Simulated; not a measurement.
# H_O (0) in a 96-atom cell of SiO2 (P4_2/mnm), part 2 of 2

How does the lattice of SiO2 (P4_2/mnm) respond to H_O at charge 0, and which states lie at the filling edge? The model is a cell of 96 host atoms with 1 O taken out and 1 H put in.

Plane-wave PAW DFT, r2SCAN; relaxation and single points of a defect supercell.

So far: Set-up; Relaxation, r2SCAN.

## Step 3: Single point

Level of this step: plane-wave PAW DFT, r2SCAN; single point of a neutral defect supercell on the structure relaxed with r2SCAN; PAW set soft_1.

Defect states can disperse in a cell of this size, so the energy is taken again at a 2×2×2 shifted mesh, on the relaxed structure. This run also reports how far each state near the gap is spread, and the spin density at the nuclei.

The sampling is now a 2×2×2 shifted mesh.

Input file q0_M1.point/input.yaml:

```yaml
crystal:
  checkpoint: "../q0_M1.relax.run"
  host: checkpoint
basis:
  ecutwfc: 500
  xc_grid: 2
hamiltonian:
  xc: r2scan
  pseudopotentials: { kind: paw, paw: { folder: soft_1 } }
kpoints:
  mp_grid: { grid: [2, 2, 2], shift: [0.5, 0.5, 0.5] }
magnetization:
  spin_polarized: true
  initial_magnetization: 1
  spin_locking: { lock_magnetization: hard }
scf:
  occupations: { method: fermi_dirac, width: 0.01 }
  max_iter: 60
output:
  forces: true
  eigenvalues: true
  charged_corrections:
    epsilon: [3.41, 3.41, 3.58]
    static_epsilon: [11.6, 11.6, 9.01]
    defect_position: [0.528052, 0.721948, 0.375]
  eigenstates: { localisation: true }
  populations: true
  efg: {}
checkpoint:
  read: "../q0_M1.relax.run"
  write: "../q0_M1.point.run"
  compress: false
  write_wavefunctions: false
  write_every: 100000
```

The run is started by

```bash
dft run input.yaml --threads 8 --pin off --max-ram 22609MiB --backend cpu --events-out ev --progress --plain --runs-dir out
```

Numbers of over 12 decimals in the logs are rounded to 6 here.

Log:

```text
[...]
crystal.checkpoint: the structure is that of <dir>, a `relax` run, at its step 8: its result, under r2scan at a charge of 0 e; 96 atoms read, 0 with a starting moment; crystal.structure_sha256 for this input is
[...]
Crystal: 96 atoms, lattice volume = 747.688 Å³
Basis set: ecut = 500 eV, 18959 PW (Γ), exchange–correlation on 150×150×180 points (8 copies of the dense FFT grid, shifted against one another)
Bands: 350, of which v1, the nominal top of the filled ones, is band 254 counted from 1 (253 counted from 0)
Symmetry: 1 space group operations
[...]
k-points: 4 of 8 (time reversal used)
[...]
Stability of the state it starts from, as read at its close in the collinear treatment: not read, because the mixer in use, unlike msr1, does not test its closes by its own steps (another_mixer); its run was given moments
Starting moments: Σ|m| = 1 μB on 96 of 96 sites; this step starts from the density that it was given
[...]
SCF iter   8: F=-56391.645085 eV  HF=-56391.645085 eV  |F-HF|=1.67e-10  |Δ(HF+E_count)|=   1.24e-8  Δρ=6.22e-7 (↑6.22e-7 ↓6.13e-7)  dr2=5.98e-9  dr2_τ=1.19e-10  dr2_m=2.50e-11  M=1.000 μB ∫|m|=1.104 μB  ethr=8.04e-12  ⟨swp⟩=3.0  Hψ=6366  notcnv=0
SCF 1 converged in 8 iterations: F = -56391.645085 eV  dr2 = 5.98e-9
[...]
this state was not tested for a lower state beside it, because the mixer in use, unlike msr1, does not test its closes by its own steps (another_mixer; see scf.mixing.algorithm and scf.lower_state_search)
SCF converged after 8 iterations
Magnetization: 1.0000 μB (254.0000 up, 253.0000 down)
Absolute magnetization: 1.1066 μB (∫|ρ↑−ρ↓|, with the PAW one-centre terms)
[...]
Per-site moments (μB) at R_I (Å): [(0.000107731, 0.727098), (-5.436049929443854e-6, 0.721910), (3.6085320635824074e-6, 0.727300), [... 93 left out ...]
Free energy (F): -56391.645085 eV
[...]
Internal energy: -56391.645085 eV  (E = F + TS)
E sigma→0 (E₀):  -56391.645085 eV
Fermi energy:    14.293768 (↑ 14.561746, ↓ 12.482418) eV
[...]
--- Forces (eV/Å), atoms counted from 1 ---
  atom   1  Si    -0.00291076     0.00075535     0.00286109
  atom   2  Si    -0.00208185    -0.00181498    -0.00077955
  [... 25 atoms left out ...]
  atom  28  Si     0.01482298    -0.01383919    -0.00016102
  [... 24 atoms left out ...]
  atom  53  O      0.00879487    -0.01233654    -0.00699340
  [... 20 atoms left out ...]
  atom  74  Si    -0.00428916     0.00130696     0.00356376
  [... 3 atoms left out ...]
  atom  78  O     -0.02427035    -0.03077786    -0.00343036
  atom  79  O      0.02512012     0.02964498     0.00404575
  atom  80  O      0.01123083     0.00431762    -0.00164252
  atom  81  H     -0.01787670     0.01958471     0.00264830
  [... 1 atom left out ...]
  atom  83  O     -0.00378429     0.00240890     0.00246115
  [... 1 atom left out ...]
  atom  85  Si    -0.00064481     0.00123544    -0.00735428
  [... 3 atoms left out ...]
  atom  89  O      0.00040246    -0.00756761     0.00179706
  [... 7 atoms left out ...]
  max |Σ_I F_I| component: 6.36e-4 eV/Å
--- PAW observables at the nuclei: V_zz in 10²¹ V/m², potentials from the cell's mean, atoms counted from 1 ---
  [... 54 lines on atoms farther from the defect left out ...]
  atom  28  Si V_zz =    -4.489638   η = 0.1671   by run symmetry: allowed
            electrostatic potential = -1361.139378 V   contact ρ = 12846.532070 e/Å³   contact ρ_s (e/Å³): all electrons +4.585685, valence +4.543913
  [... 48 lines on atoms farther from the defect left out ...]
  atom  53  O  V_zz =   -10.730886   η = 0.2600   by run symmetry: allowed
[...]
atom  74  Si V_zz =    -1.764542   η = 0.5410   by run symmetry: allowed
[...]
atom  78  O  V_zz =   -11.117995   η = 0.2563   by run symmetry: allowed
[...]
atom  79  O  V_zz =   -11.121571   η = 0.2570   by run symmetry: allowed
[...]
atom  80  O  V_zz =   -11.123077   η = 0.2571   by run symmetry: allowed
[...]
atom  81  H  V_zz =    +0.815608   η = 0.4763   by run symmetry: allowed
[...]
atom  83  O  V_zz =   -11.111140   η = 0.2223   by run symmetry: allowed
[...]
atom  85  Si V_zz =    -1.744010   η = 0.5403   by run symmetry: allowed
[...]
atom  89  O  V_zz =   -11.126733   η = 0.2583   by run symmetry: allowed
[...]
--- Band table (eV; the first three rows and the last of 8) ---
[...]
[... further k-points left out ...]
--- Löwdin populations: 96 sites ---
  site symbol       q [e]    m [muB]
     0     Si      2.3435     0.0013
     1     Si      2.3373     0.0006
  [... 25 atoms left out ...]
    27     Si      2.5533     0.2057
  [... 24 atoms left out ...]
    52      O      6.7388     0.0224
  [... 20 atoms left out ...]
    73     Si      2.5200     0.2164
  [... 3 atoms left out ...]
    77      O      6.7281     0.0130
    78      O      6.7281     0.0128
    79      O      6.7282     0.0129
    80      H      1.1701     0.0018
  [... 1 atom left out ...]
    82      O      6.7269     0.0751
  [... 1 atom left out ...]
    84     Si      2.5190     0.2140
  [... 3 atoms left out ...]
    88      O      6.7282     0.0128
  [... 7 atoms left out ...]
  spilling = 0.012004 (of n_electrons = 507.000000)
```

It took 3.5 min on 8 threads of Arm Neoverse V2, shared host; peak memory 11 GiB.

Under r2SCAN at a 2×2×2 shifted mesh the largest force component on this structure is 0.03 eV/Å.

From eigenstates.tsv, first k-point; energies on the run's zero. The participation number counts the atoms that a state is spread over, of 96; bands count from 0.

```csv
spin,band,energy (eV),occupation,participation,largest share on,share
down,247,8.997,1.00,49.5,O65,0.04
down,248,9.094,1.00,48.8,O35,0.04
down,249,9.138,1.00,44.3,O30,0.05
down,250,9.174,1.00,28.4,O44,0.09
down,251,9.340,1.00,55.9,O30,0.04
down,252,9.853,1.00,63.9,O21,0.02
down,253,15.158,0.00,9.0,H81,0.23
down,254,16.358,0.00,9.6,Si74,0.18
down,255,17.014,0.00,87.3,Si3,0.02
down,256,18.070,0.00,80.5,Si13,0.03
down,257,18.324,0.00,63.3,Si4,0.05
up,248,9.059,1.00,39.7,O35,0.05
up,249,9.108,1.00,51.9,O18,0.03
up,250,9.146,1.00,45.7,O44,0.05
up,251,9.316,1.00,61.7,O48,0.03
up,252,9.845,1.00,63.6,O21,0.02
up,253,13.475,1.00,8.5,H81,0.24
up,254,15.666,0.00,7.9,Si85,0.21
up,255,16.974,0.00,87.9,Si3,0.02
up,256,18.054,0.00,81.8,Si4,0.02
up,257,18.287,0.00,61.4,Si4,0.05
up,258,18.379,0.00,66.4,Si1,0.04
```

Under r2SCAN at the first k-point of a 2×2×2 shifted mesh, the highest filled state is spin up, spread over 9 of 96 atoms, and the lowest empty one, 1.68 eV above it, is spin down, spread over 9 of 96 atoms.

Valence electrons by atom (Löwdin), nearest atoms first, with the excess over far atoms of the same element, which can also hold differences between inequivalent host sites (the log counts sites from 0):

```csv
atom,distance from the centre (Å),electrons,excess
H81,0.36,1.170,-
Si74,1.79,2.520,0.179
Si85,1.79,2.519,0.178
Si28,1.90,2.553,0.212
O83,2.41,6.727,-0.007
O80,2.50,6.728,-0.006
O78,2.50,6.728,-0.006
O79,2.50,6.728,-0.006
```

The largest moments in the atoms' spheres: O83 0.07, H81 0.07, Si74 0.05, Si85 0.05, Si28 0.04, O30 0.02 μB.

Isotropic hyperfine couplings from the contact spin densities (Fermi contact term with core polarisation, no dipolar part), the largest:

```csv
atom,isotope,distance from the centre (Å),contact spin density (e/Å³),A (MHz)
Si28,29Si,1.90,4.59,-603.9
Si74,29Si,1.79,3.67,-483.2
Si85,29Si,1.79,3.62,-477.3
O83,17O,2.41,1.99,-178.6
Si52,29Si,4.17,0.715,-94.2
H81,1H,0.36,0.139,92.0
O80,17O,2.50,0.353,-31.7
O78,17O,2.50,0.353,-31.7
O89,17O,2.50,0.349,-31.3
O79,17O,2.50,0.348,-31.3
```

From the caveats of place-levels on the r2SCAN run of this state at a 2×2×2 shifted mesh, each cut to its opening words:

- charge 0 (1 μB): flagged: stability check not made

## Step 4: Outcome

```json
{
  "charge": "0",
  "total moment": "1.00 μB, locked in the input",
  "energy gained in the first finished relaxation of this state as set up": "3.81 eV, from the randomly displaced start",
  "largest displacement from the ideal sites": "0.36 Å",
  "neighbours of H81": "Si 1.54, Si 2.05, Si 2.06, O 2.33, O 2.33, O 2.33, O 2.33 Å",
  "move of H81 off its site": "0.36 Å",
  "highest filled state at the first k-point": "spin up, spread over 9 of 96 atoms",
  "lowest empty state at the first k-point": "1.68 eV above it, spin down, spread over 9 of 96 atoms",
  "largest contact hyperfine coupling": "-604 MHz (29Si, Si28)"
}
```

At charge 0 the cell relaxes by 3.81 eV from its start (a figure that depends in part on that start) in its first finished relaxation; after the last one (r2SCAN) atoms stand up to 0.36 Å from the ideal sites; at the first k-point the highest filled state is spread over 9 of 96 atoms and the lowest empty one lies 1.68 eV above it. place-levels (r2SCAN) holds charge 0 at 1 μB, and puts (+1/0) at 4.54 eV (no change of the lowest state) and (0/−1) at 4.25 eV (no change of the lowest state) above the valence top, with a gap of 6.53 eV. The energy fell by 3.813 eV from the randomly displaced start; against the sites as typed, H81 ends farthest off, by 0.36 Å, once the mean shift is taken out. Keep in mind: r2SCAN makes the gap too small and tends to spread out bound carriers.

[Logs are printed without paths, hosts, clocks, repeated set-up lines and the standing remarks that a program may print on its own settings, such as how far it seeks lower states.]

[Hosts, paths, dates, database ids (printed as entryN), source tags and the programs' standing remarks are cut or masked in the printed files.]

[A defect's name tells the site on which it was built; relaxed atoms can leave that site.]

[For some hosts the program warned that the k-mesh of the response run may be too coarse for force constants and the static dielectric constant; such warnings are not shown here.]
